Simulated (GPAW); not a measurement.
# Optical spectrum of ZnS (Wurtzite-2H), level by level, part 2 of 2

How far do the settings move the optical read-outs of ZnS (Wurtzite-2H)? The cell comes from an older database entry, whose edges can differ from later determinations, mostly by under a per cent.

GPAW 26.7.0; DFT, PBE, plane-wave PAW (GPAW data sets), scalar-relativistic, RPA, optical limit.

So far, electronic dielectric constant ε∞, mean over x, y and z (by symmetry where fewer were run): step 3 (dielectric function, RPA) 5.51.

The database entry behind the starting cell differs from later determinations by our own check (about 0.4 % short), so it need not match the best structure at ambient conditions.

### Step 7. ALDA kernel with scissors of 0.5 eV

Level of this step: DFT, PBE, plane-wave PAW (GPAW data sets), scalar-relativistic, linear-response TDDFT with the ALDA kernel, optical limit (GPAW).

The adiabatic LDA kernel adds short-range exchange and correlation to the response; in crystals it binds no excitons.

Input file df.py:

```python
from gpaw.response.df import DielectricFunction

df = DielectricFunction('full.gpw', frequencies={'type': 'nonlinear', 'domega0': 0.03, 'omega2': 8},
                        ecut=70,
                        eta=0.12,
                        nbands=61,
                        eshift=0.5,
                        txt='df.txt')
for direction in ['x', 'z']:
    df.get_dielectric_function(xc='ALDA', direction=direction, filename=f'df_{direction}.csv')
```

Command:

```console
> OMP_NUM_THREADS=1 python df.py
```

Numbers of over 12 decimals in the logs are rounded to 6 here.

The program printed:

```text
Using integrator: PointIntegrator
NonLinearFrequencyDescriptor(from 0.000 to 48.339 eV, 461 points)
Nonperiodic BCs:  [False False False]
Using integrator: PointIntegrator
NonLinearFrequencyDescriptor(from 0.000 to 48.339 eV, 461 points)
Nonperiodic BCs:  [False False False]

Calculating chi0 body with:
    Ground state adapter containing:
    Number of spins: 1
    Number of kpoints: 864
    Number of irreducible kpoints: 100
    Number of completely occupied states: 18
    Number of partially occupied states: 18

    Linear response parametrization:
    q_c: [0.0, 0.0, 0.0]
[...]
Calculating chi0 optical extensions with:
    Ground state adapter containing:
    Number of spins: 1
    Number of kpoints: 864
    Number of irreducible kpoints: 100
    Number of completely occupied states: 18
    Number of partially occupied states: 18

    Linear response parametrization:
    Number of frequency points: 461
    Planewave cutoff: 70.0
    Number of bands: 61
    Number of planewaves: 99
    Broadening (eta): 0.12
Integrating chi0 head and wings.

Symmetries of q_c:
    Direct symmetries (Uq -> q): 6
    Indirect symmetries (TUq -> q): 6
In total 12 allowed symmetries.

100 groups of equivalent kpoints. 88.425926% reduction.

Integral kind: spectral function wings
```

Wall time 75 s (1 thread of Arm Neoverse V1, shared host); peak memory 1 GiB.

Read-outs, printed or worked out from the files:

* electronic dielectric constant ε∞, mean over x, y and z (by symmetry where fewer were run): 5.417
* main peak of Im epsilon, first axis: 5.761 eV

The Im ε, E ∥ x has structure finer than the step of the table below, so its rows give means over 0.5 eV, whole bins alone (the curve runs from 0 to 14.0 eV). Peaks (eV: height): base run 5.27: 9.75, 5.82: 9.52; ALDA kernel with scissors of 0.5 eV 5.77: 10.6, 6.28: 10.0.

The runs together, line E ∥ x. Table of Im ε, E ∥ x by photon energy; means over each step:

| photon energy (eV) | base run | ALDA kernel with scissors of 0.5 eV |
| --- | --- | --- |
| 0.5 | 0.0181 | 0.0143 |
| 1.0 | 0.0400 | 0.0307 |
| 1.5 | 0.0749 | 0.0522 |
| 2.0 | 0.230 | 0.0885 |
| 2.5 | 0.586 | 0.254 |
| 3.0 | 1.18 | 0.642 |
| 3.5 | 1.54 | 1.30 |
| 4.0 | 2.75 | 1.74 |
| 4.5 | 4.80 | 3.15 |
| 5.0 | 6.72 | 5.52 |
| 5.5 | 8.35 | 7.66 |
| 6.0 | 7.95 | 8.98 |
| 6.5 | 7.10 | 8.24 |
| 7.0 | 6.92 | 7.39 |
| 7.5 | 5.97 | 7.18 |
| 8.0 | 4.96 | 6.11 |
| 8.5 | 4.68 | 5.10 |
| 9.0 | 3.77 | 4.80 |
| 9.5 | 3.00 | 3.79 |
| 10.0 | 3.10 | 3.08 |
| 10.5 | 2.80 | 3.24 |
| 11.0 | 2.33 | 2.88 |
| 11.5 | 2.02 | 2.28 |
| 12.0 | 1.63 | 1.96 |
| 12.5 | 1.40 | 1.57 |
| 13.0 | 1.25 | 1.34 |
| 13.5 | 1.08 | 1.22 |

ε∞ goes from 5.51 to 5.42 and the main peak goes from 5.28 to 5.76 eV, at about the same cost with the bands' step included (this step alone took 75 s, against 66 s). Kernel and scissors change together here, so their effects are mixed.

### Step 8. ALDA kernel with scissors of 1 eV

df.py, as its differences from that of step 7:

```diff
@@ -6,3 +6,3 @@
                         nbands=61,
-                        eshift=0.5,
+                        eshift=1,
                         txt='df.txt')
```

Command:

```console
> OMP_NUM_THREADS=1 python df.py
```

The program printed:

```text
Using integrator: PointIntegrator
NonLinearFrequencyDescriptor(from 0.000 to 48.339 eV, 461 points)
Nonperiodic BCs:  [False False False]
Using integrator: PointIntegrator
NonLinearFrequencyDescriptor(from 0.000 to 48.339 eV, 461 points)
Nonperiodic BCs:  [False False False]

Calculating chi0 body with:
    Ground state adapter containing:
    Number of spins: 1
    Number of kpoints: 864
    Number of irreducible kpoints: 100
    Number of completely occupied states: 18
    Number of partially occupied states: 18

    Linear response parametrization:
    q_c: [0.0, 0.0, 0.0]
[...]
Calculating chi0 optical extensions with:
    Ground state adapter containing:
    Number of spins: 1
    Number of kpoints: 864
    Number of irreducible kpoints: 100
    Number of completely occupied states: 18
    Number of partially occupied states: 18

    Linear response parametrization:
    Number of frequency points: 461
    Planewave cutoff: 70.0
    Number of bands: 61
    Number of planewaves: 99
    Broadening (eta): 0.12
Integrating chi0 head and wings.

Symmetries of q_c:
    Direct symmetries (Uq -> q): 6
    Indirect symmetries (TUq -> q): 6
In total 12 allowed symmetries.

100 groups of equivalent kpoints. 88.425926% reduction.

Integral kind: spectral function wings
```

It took 76 s on 1 thread; peak memory 1 GiB.

This step gave:

- electronic dielectric constant ε∞, mean over x, y and z (by symmetry where fewer were run): 5.108
- main peak of Im epsilon, first axis: 6.265 eV

The Im ε, E ∥ x has structure finer than the step of the table below, so its rows give means over 0.5 eV, whole bins alone (the curve runs from 0 to 14.0 eV). Peaks (eV: height): base run 5.27: 9.75, 5.82: 9.52; ALDA kernel with scissors of 1 eV 6.28: 10.6, 6.82: 10.0.

The runs together, line E ∥ x. The Im ε, E ∥ x by photon energy; means over each step:

| photon energy (eV) | base run | ALDA kernel with scissors of 1 eV |
| --- | --- | --- |
| 0.5 | 0.0181 | 0.0109 |
| 1.0 | 0.0400 | 0.0229 |
| 1.5 | 0.0749 | 0.0375 |
| 2.0 | 0.230 | 0.0578 |
| 2.5 | 0.586 | 0.0931 |
| 3.0 | 1.18 | 0.257 |
| 3.5 | 1.54 | 0.644 |
| 4.0 | 2.75 | 1.30 |
| 4.5 | 4.80 | 1.74 |
| 5.0 | 6.72 | 3.16 |
| 5.5 | 8.35 | 5.51 |
| 6.0 | 7.95 | 7.66 |
| 6.5 | 7.10 | 8.99 |
| 7.0 | 6.92 | 8.25 |
| 7.5 | 5.97 | 7.39 |
| 8.0 | 4.96 | 7.19 |
| 8.5 | 4.68 | 6.12 |
| 9.0 | 3.77 | 5.11 |
| 9.5 | 3.00 | 4.82 |
| 10.0 | 3.10 | 3.80 |
| 10.5 | 2.80 | 3.09 |
| 11.0 | 2.33 | 3.25 |
| 11.5 | 2.02 | 2.89 |
| 12.0 | 1.63 | 2.29 |
| 12.5 | 1.40 | 1.97 |
| 13.0 | 1.25 | 1.58 |
| 13.5 | 1.08 | 1.35 |

ε∞ goes from 5.51 to 5.11 and the main peak goes from 5.28 to 6.27 eV, at about the same cost with the bands' step included (this step alone took 76 s, against 66 s). Kernel and scissors change together here, so their effects are mixed.

### Step 9. Runs side by side

Times include the step that made the bands; memory is that of the last step alone.

Times are for 1 thread of Arm Neoverse V1, shared host. The series side by side:

| no. | run | electronic dielectric constant ε∞, mean over x, y and z (by symmetry where fewer were run) | main peak of Im epsilon, first axis (eV) | time | memory (GiB) |
| --- | --- | --- | --- | --- | --- |
| 1 | dielectric function, RPA | 5.514 | 5.279 | 10 min | 0.47 |
| 2 | scissors of 2 eV | 4.443 | 7.279 | 10 min | 0.47 |
| 3 | scissors of 3 eV | 4.093 | 8.280 | 10 min | 0.47 |
| 4 | ALDA kernel | 5.784 | 5.262 | 10 min | 1.0 |
| 5 | ALDA kernel with scissors of 0.5 eV | 5.417 | 5.761 | 10 min | 1.0 |
| 6 | ALDA kernel with scissors of 1 eV | 5.108 | 6.265 | 10 min | 1.0 |

### Step 10. Outcome

```json
{
 "electronic dielectric constant ε∞, mean over x, y and z (by symmetry where fewer were run) (RPA)": "5.51",
 "main peak of Im epsilon, first axis": "5.28 eV"
}
```

**Reading.** ε∞ moves most in “scissors of 3 eV” (-26 %), “scissors of 2 eV” (-19 %) and “ALDA kernel with scissors of 1 eV” (-7 %). On the mesh the gap is 2.24 eV and the least direct gap 2.24 eV. Across the runs of step 9 the electronic dielectric constant ε∞, mean over x, y and z (by symmetry where fewer were run) runs from 4.09 (scissors of 3 eV) to 5.78 (ALDA kernel). In the base spectrum excitons and phonon-assisted transitions are missing; PBE gaps are as a rule too small, which pulls the onset down and ε∞ up. The sum runs over mesh points, so small or evenly spaced maxima can still be ripples of the mesh. In this version of GPAW the matrix elements of the optical limit are incomplete, which can lower ε − 1 by up to a tenth where first-row anions or d states rule, and shift it by more in d metals.

[Machine, clock and banner lines and Python warnings are left out of the logs.]

[Logs are printed without paths, hosts, clocks, repeated set-up lines and the standing remarks that a program may print on its own settings, such as how far it seeks lower states.]

[Hosts, paths, dates, database ids (printed as entryN), source tags and the programs' standing remarks are cut or masked in the printed files.]
